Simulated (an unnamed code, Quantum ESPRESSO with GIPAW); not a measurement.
# C_Q, η_Q and the second-order shift of 17O in BPO4

A plane-wave PAW calculation (LDA, the unnamed code) gives this electric field gradient, in 10²¹ V/m² and Cartesian axes, at one O site of BPO4 (atom 2; bridging B-O-P, 132°; site symmetry 1):

```
      4.6581       -1.0657        9.4710
     -1.0657       -3.9969       -0.7974
      9.4710       -0.7974       -0.6612
```

17O has spin 5/2, Q = -0.02558 barn and |γ|/2π = 5.7742 MHz/T. The cell is the I-4 form of a database entry, atoms relaxed, static and at 0 K. 

**Task.** Find C_Q, η_Q and ν_Q, and the shift and width of the central transition under fast MAS at 14.1 T and 20 T.

1. The tensor is symmetric and traceless. Its eigenvalues, ordered by size, are V_xx = -4.1080, V_yy = -7.8389 and V_zz = 11.9469.

2. η_Q = (V_xx − V_yy)/V_zz = 0.312.

3. C_Q = eQV_zz/h. One unit of 10²¹ V/m² with one barn gives 24.18 MHz, so C_Q = 24.18 × −0.02558 × 11.9469 = -7.389 MHz. A spectrum shows its size, not its sign.

4. ν_Q = 3C_Q/[2I(2I−1)] = 1.108 MHz in size, and P_Q = |C_Q|√(1 + η²/3) = 7.509 MHz.

5. The resonances lie at ν0 = 81.42 and 115.48 MHz, so ν_Q/ν0 is 0.014 at most and second order holds. The centre of gravity moves by δ_Q = −(3/40)(P_Q/ν0)² F × 10⁶ ppm, with F = [I(I+1) − 3/4]/[I²(2I−1)²] = 0.08: -51.0 ppm at 14.1 T and -25.4 ppm at 20 T.

6. Summing the second-order term over orientations gives a full width of 117 ppm (9.5 kHz) and 58.2 ppm (6.7 kHz). In ppm both fall as 1/B²: (14.1/20)² = 0.497. The spinning rate must pass the static width for this shape to show cleanly.

Run time: 2.2 s on 2 threads of Arm Neoverse V2, shared host (unnamed code, SCF and fields at the nuclei, LDA, BPO4, 6 atoms, k-mesh 6×6×6, cutoff 420 eV).

[Banner, clock, file and message-heading lines were taken out of the pw.x and gipaw.x logs.]

[Logs are printed without paths, hosts, clocks, repeated set-up lines and the standing remarks that a program may print on its own settings, such as how far it seeks lower states.]

[Hosts, paths, dates, database ids (printed as entryN), source tags and the programs' standing remarks are cut or masked in the printed files.]

[This study's Quantum ESPRESSO runs used a patched development version (8.0dev).]
